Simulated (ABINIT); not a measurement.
# KF (Pm-3m): G0W0 in ABINIT against the k mesh, part 2 of 2

Wanted: the cheapest k mesh that holds the gap of KF (Pm-3m).

ABINIT 10.8.3; LDA and many-body steps on it, plane waves. Known limits of the many-body steps: not at the basis limit; coarse k mesh.

So far. Step 4 (Empty states on the mesh, 6×6×6 mesh, 31 bands): On this mesh the gap is 5.937 eV. Step 5 (Screening, 2×2×2 mesh, 27 bands, screening to 106.1 eV): Local fields lower ε∞ by 8 %. On a Γ-centred mesh this coarse the value itself is usually too large, while a short band sum pulls it down.

## 8. 4×4×4

The self-energy is evaluated for the states that the input lists, and the levels follow from it, in one-shot runs by the linearised quasiparticle equation.

This step: G0W0 on LDA, plane waves, norm-conserving pseudopotentials.

Contents of run.abi:

```
acell 3*1.0 Angstrom
rprim 
  3.258955000000 0.000000000000 0.000000000000
  0.000000000000 3.258955000000 0.000000000000
  0.000000000000 0.000000000000 3.258955000000
ntypat 2
znucl 19 9
natom 2
typat 1 2
xred 
  0.000000000000 0.000000000000 0.000000000000
  0.500000000000 0.500000000000 0.500000000000
pp_dirpath "pseudos"
pseudos "K.upf, F.upf"
ecut 36
ngkpt 4 4 4
nshiftk 1
shiftk 0 0 0
kptopt 1
chksymbreak 0
istwfk *1
occopt 1
irdwfk 1
optdriver 4
nband 27
gwcalctyp 0
ecutsigx 36
symsigma 1
nkptgw 2
kptgw 
  0.5000000000 0.5000000000 0.0000000000
  0.0000000000 0.0000000000 0.0000000000
bdgw 
  6 10
  6 11
ecuteps 3.9
irdscr 1
ppmodel 1
indata_prefix "in"
outdata_prefix "out"
tmpdata_prefix "tmp"
```

Started as:

```console
OMP_NUM_THREADS=1 mpirun -n 4 abinit run.abi > log
```

Numbers of over 12 decimals in the logs are rounded to 6 here.

The program printed:

```text
.Version 10.8.3 of ABINIT. v10.8.2 released Aug 2026.

 Symmetries : space group Pm -3 m (#221); Bravais cP (primitive cubic)
[... echo of the input left out ...]
== DATASET  1 ==================================================================
-   mpi_nproc: 4, omp_nthreads: 1 (-1 if OMP is not activated)

--- !DatasetInfo
iteration_state: {dtset: 1, }
dimensions: {natom: 2, nkpt: 10, mband: 27, nsppol: 1, nspinor: 1, nspden: 1, mpw: 2469, }
cutoff_energies: {ecut:  36.0, pawecutdg:  -1.0, }
electrons: {nelect:   1.60000000E+01, charge:   0.00000000E+00, occopt:   1.00000000E+00, tsmear:   1.00000000E-02, }

 SIGMA: Calculation of the GW corrections

 Based on a program developped by R.W. Godby, V. Olevano, G. Onida, and L. Reining.
 Incorporated in ABINIT by V. Olevano, G.-M. Rignanese, and M. Torrent.
.Using double precision arithmetic ; gwpc =  8

[... cell and pseudopotentials left out ...]
--------------------------------------------------------------------------------

 ==== K-mesh for the wavefunctions ====
 Number of points in the irreducible wedge :    10
[... list of points left out ...]
 Together with 48 symmetry operations and time-reversal symmetry
 yields    64 points in the full Brillouin Zone.

 ==== Q-mesh for screening function ====
 Number of points in the irreducible wedge :    10
[... list of points left out ...]
 Together with 48 symmetry operations and time-reversal symmetry
 yields    64 points in the full Brillouin Zone.

 vcoul_init : cutoff-mode = AUXILIARY_FUNCTION
 q-points for optical limit:   1
     1)      0.000010    0.000020    0.000030
 setmesh: FFT mesh size selected  =    36x   36x   36
          total number of points  =        46656

 Number of electrons calculated from density =   16.0000; Expected =   16.0000
[...]
number of omega for Sigma on real axis              0
 max omega for Sigma on real axis  [eV]           0.00
 zcut for avoiding poles [eV]                     0.10

 EPSILON^-1 parameters (SCR file):
 dimension of the eps^-1 matrix on file             81
 dimension of the eps^-1 matrix used                81
 number of plane-waves for wavefunctions          2469
 number of bands                                    27
 number of q-points in IBZ                          10
 number of frequencies                               2
 number of real frequencies                          1
 number of imag frequencies                          1

 matrix elements of self-energy operator (all in [eV])

 Perturbative Calculation

--- !SelfEnergy_ee
iteration_state: {dtset: 1, }
kpoint     : [   0.500,    0.500,    0.000, ]
spin       : 1
KS_gap     :    8.292
QP_gap     :   13.299
Delta_QP_KS:    5.007
data: !SigmaeeData |
     Band     E0 <VxcDFT>   SigX SigC(E0)      Z dSigC/dE  Sig(E)    E-E0       E
        6   0.146 -20.671 -28.402   5.035   0.807  -0.239 -22.847  -2.177  -2.031
        7   0.146 -20.671 -28.402   5.035   0.807  -0.239 -22.847  -2.177  -2.031
        8   0.768 -21.873 -29.688   5.269   0.805  -0.242 -23.924  -2.051  -1.283
[...]
--- !SelfEnergy_ee
iteration_state: {dtset: 1, }
kpoint     : [   0.000,    0.000,    0.000, ]
spin       : 1
KS_gap     :    5.987
QP_gap     :   10.151
Delta_QP_KS:    4.164
data: !SigmaeeData |
     Band     E0 <VxcDFT>   SigX SigC(E0)      Z dSigC/dE  Sig(E)    E-E0       E
[...]
10   8.882 -10.760  -4.750  -2.547   0.891  -0.122  -7.674   3.085  11.968
       11   8.882 -10.760  -4.750  -2.547   0.891  -0.122  -7.674   3.085  11.968

== END DATASET(S) ==============================================================
================================================================================

 -outvars: echo values of variables after computation  --------
           etotal      0.0000000000E+00
            nband          27
             nkpt          10
          spgroup         221
 [... the other variables as echoed above ...]

 Calculation completed.
```

Run time: 2.5 s. Hardware: 4 MPI ranks of Arm Neoverse V2, shared host; peak memory 0.13 GiB; 9.7 s of CPU time.

Numbers from this step:

```yaml
g0w0_gap_on_the_points_computed: 10.09 eV
starting_gap_on_the_mesh: 5.937 eV
k_of_the_valence_top: 0.5, 0.5, 0
k_of_the_conduction_bottom: 0, 0, 0
z_at_the_valence_top: 0.805
z_at_the_conduction_bottom: 0.891
least_direct_g0w0_gap_on_the_computed_points: 10.15 eV
```

The gap on the mesh goes from 5.94 eV to 10.09 eV, a correction of +4.16 eV.

## 9. Screening, 6×6×6 mesh, 27 bands, screening to 106.1 eV

This step: RPA screening on LDA, plane waves, norm-conserving pseudopotentials.

run.abi, as its differences from that of step 8:

```diff
@@ -15,3 +15,3 @@
 ecut 36
-ngkpt 4 4 4
+ngkpt 6 6 6
 nshiftk 1
@@ -23,17 +23,8 @@
 irdwfk 1
-optdriver 4
+optdriver 3
 nband 27
-gwcalctyp 0
-ecutsigx 36
-symsigma 1
-nkptgw 2
-kptgw 
-  0.5000000000 0.5000000000 0.0000000000
-  0.0000000000 0.0000000000 0.0000000000
-bdgw 
-  6 10
-  6 11
 ecuteps 3.9
-irdscr 1
-ppmodel 1
+inclvkb 2
+awtr 1
+symchi 1
 indata_prefix "in"
```

The program printed:

```text
.Version 10.8.3 of ABINIT. v10.8.2 released Aug 2026.

 Symmetries : space group Pm -3 m (#221); Bravais cP (primitive cubic)
[... echo of the input left out ...]
== DATASET  1 ==================================================================
-   mpi_nproc: 4, omp_nthreads: 1 (-1 if OMP is not activated)

--- !DatasetInfo
iteration_state: {dtset: 1, }
dimensions: {natom: 2, nkpt: 20, mband: 27, nsppol: 1, nspinor: 1, nspden: 1, mpw: 2469, }
cutoff_energies: {ecut:  36.0, pawecutdg:  -1.0, }
[...]
--------------------------------------------------------------------------------
[... chi0 elements left out ...]
 For q-point:  0.000010 0.000020 0.000030
  dielectric constant =   2.0815
  dielectric constant without local fields =   2.2733

  Average fulfillment of the sum rule on Im[epsilon] for q-point    1 :     31.12  [%]
[... wings left out ...]
  q-point number  2        q = ( 0.166667, 0.000000, 0.000000) [r.l.u.]
--------------------------------------------------------------------------------
[... chi0 elements left out ...]
  Average fulfillment of the sum rule on Im[epsilon] for q-point    2 :     55.40  [%]

 [... 18 further q-points ...]
```

It took 16 s on 4 MPI ranks; peak memory 0.59 GiB; 62 s of CPU time.

Numbers from this step:

| Quantity | Value |
| --- | --- |
| ε∞ with local fields, on this mesh, along the program's q direction | 2.082 |
| the same without local fields | 2.273 |
| plasma frequency | 25.25 eV |
| plane waves in the screening matrix | 81 |

## 10. 6×6×6

This step: G0W0 on LDA, plane waves, norm-conserving pseudopotentials.

run.abi, as its differences from that of step 9:

```diff
@@ -23,8 +23,17 @@
 irdwfk 1
-optdriver 3
+optdriver 4
 nband 27
+gwcalctyp 0
+ecutsigx 36
+symsigma 1
+nkptgw 2
+kptgw 
+  0.5000000000 0.5000000000 0.0000000000
+  0.0000000000 0.0000000000 0.0000000000
+bdgw 
+  6 10
+  6 11
 ecuteps 3.9
-inclvkb 2
-awtr 1
-symchi 1
+irdscr 1
+ppmodel 1
 indata_prefix "in"
```

The program printed:

```text
.Version 10.8.3 of ABINIT. v10.8.2 released Aug 2026.

 Symmetries : space group Pm -3 m (#221); Bravais cP (primitive cubic)
[... echo of the input left out ...]
== DATASET  1 ==================================================================
-   mpi_nproc: 4, omp_nthreads: 1 (-1 if OMP is not activated)

--- !DatasetInfo
iteration_state: {dtset: 1, }
dimensions: {natom: 2, nkpt: 20, mband: 27, nsppol: 1, nspinor: 1, nspden: 1, mpw: 2469, }
cutoff_energies: {ecut:  36.0, pawecutdg:  -1.0, }
[...]
Band     E0 <VxcDFT>   SigX SigC(E0)      Z dSigC/dE  Sig(E)    E-E0       E
[...]
10   8.882 -10.760  -4.763  -2.545   0.891  -0.122  -7.683   3.077  11.959
       11   8.882 -10.760  -4.763  -2.545   0.891  -0.122  -7.683   3.077  11.959

== END DATASET(S) ==============================================================
================================================================================

 -outvars: echo values of variables after computation  --------
           etotal      0.0000000000E+00
            nband          27
             nkpt          20
          spgroup         221
 [... the other variables as echoed above ...]

 Calculation completed.
```

The job ended after 3.2 s (4 MPI ranks; peak memory 0.56 GiB; 13 s of CPU time).

This step gave:

```yaml
g0w0_gap_on_the_points_computed: 10.09 eV
starting_gap_on_the_mesh: 5.937 eV
k_of_the_valence_top: 0.5, 0.5, 0
k_of_the_conduction_bottom: 0, 0, 0
least_direct_g0w0_gap_on_the_computed_points: 10.15 eV
```

Against the run before, the gap moves by −0.001 eV.

## 11. The runs together

Times are wall times on 4 MPI ranks of Arm Neoverse V2, shared host, good to a factor of about two. A run's time includes the screening step that it read.

```
  run   mesh  bands  screening cutoff (eV)  DFT gap (eV)  gap on the mesh (eV)  direct (eV)  ε∞ used   time
2×2×2  2×2×2     27                  106.1         5.937                 9.862        9.911     2.28  4.2 s
4×4×4  4×4×4     27                  106.1         5.937                10.092       10.151     2.08  6.5 s
6×6×6  6×6×6     27                  106.1         5.937                10.091       10.150     2.08   19 s
```

## 12. What came out

```yaml
2x2x2: 9.862 eV
4x4x4: 10.092 eV
6x6x6: 10.091 eV
known_limits: not at the basis limit; coarse k mesh
```

What this shows: The setting moved: k mesh. From 2×2×2 to 6×6×6 the gap moves by +0.23 eV, for 4.5 times the time. It holds to 0.03 eV from 4×4×4 on. Bands and screening cutoff are coupled, so a series along one setting does not show full convergence. Bands and cutoff are finite, so the gap is not at the basis limit. The miss can reach some tenths of an eV and take either sign; the mesh is an error of its own. In the G0W0 runs levels were corrected at 2 k points alone, so a gap called «on the mesh» is the least over those, and an edge elsewhere would be missed. The 2×2×2 mesh is coarse for this cell, which bears on the long-range parts of exchange and screening.

[Paths, hosts, dates, memory and timing lines, banners, echoed tables and standing remarks are left out of the program output.]

[Logs are printed without paths, hosts, clocks, repeated set-up lines and the standing remarks that a program may print on its own settings, such as how far it seeks lower states.]

[Runs of the session that timed out or met a known fault of the program may be left out.]

[Hosts, paths, dates, database ids (printed as entryN), source tags and the programs' standing remarks are cut or masked in the printed files.]

[G0W0 gaps are taken among the corrected bands and points alone; a level outside them can change the order at an edge.]

[Where the unnamed code stands beside ABINIT at settings called matched, ABINIT's density can come from a denser mesh and the files from another edition; pairs whose starting gaps differed by over 0.03 eV were left out, so agreement reads better than it is.]
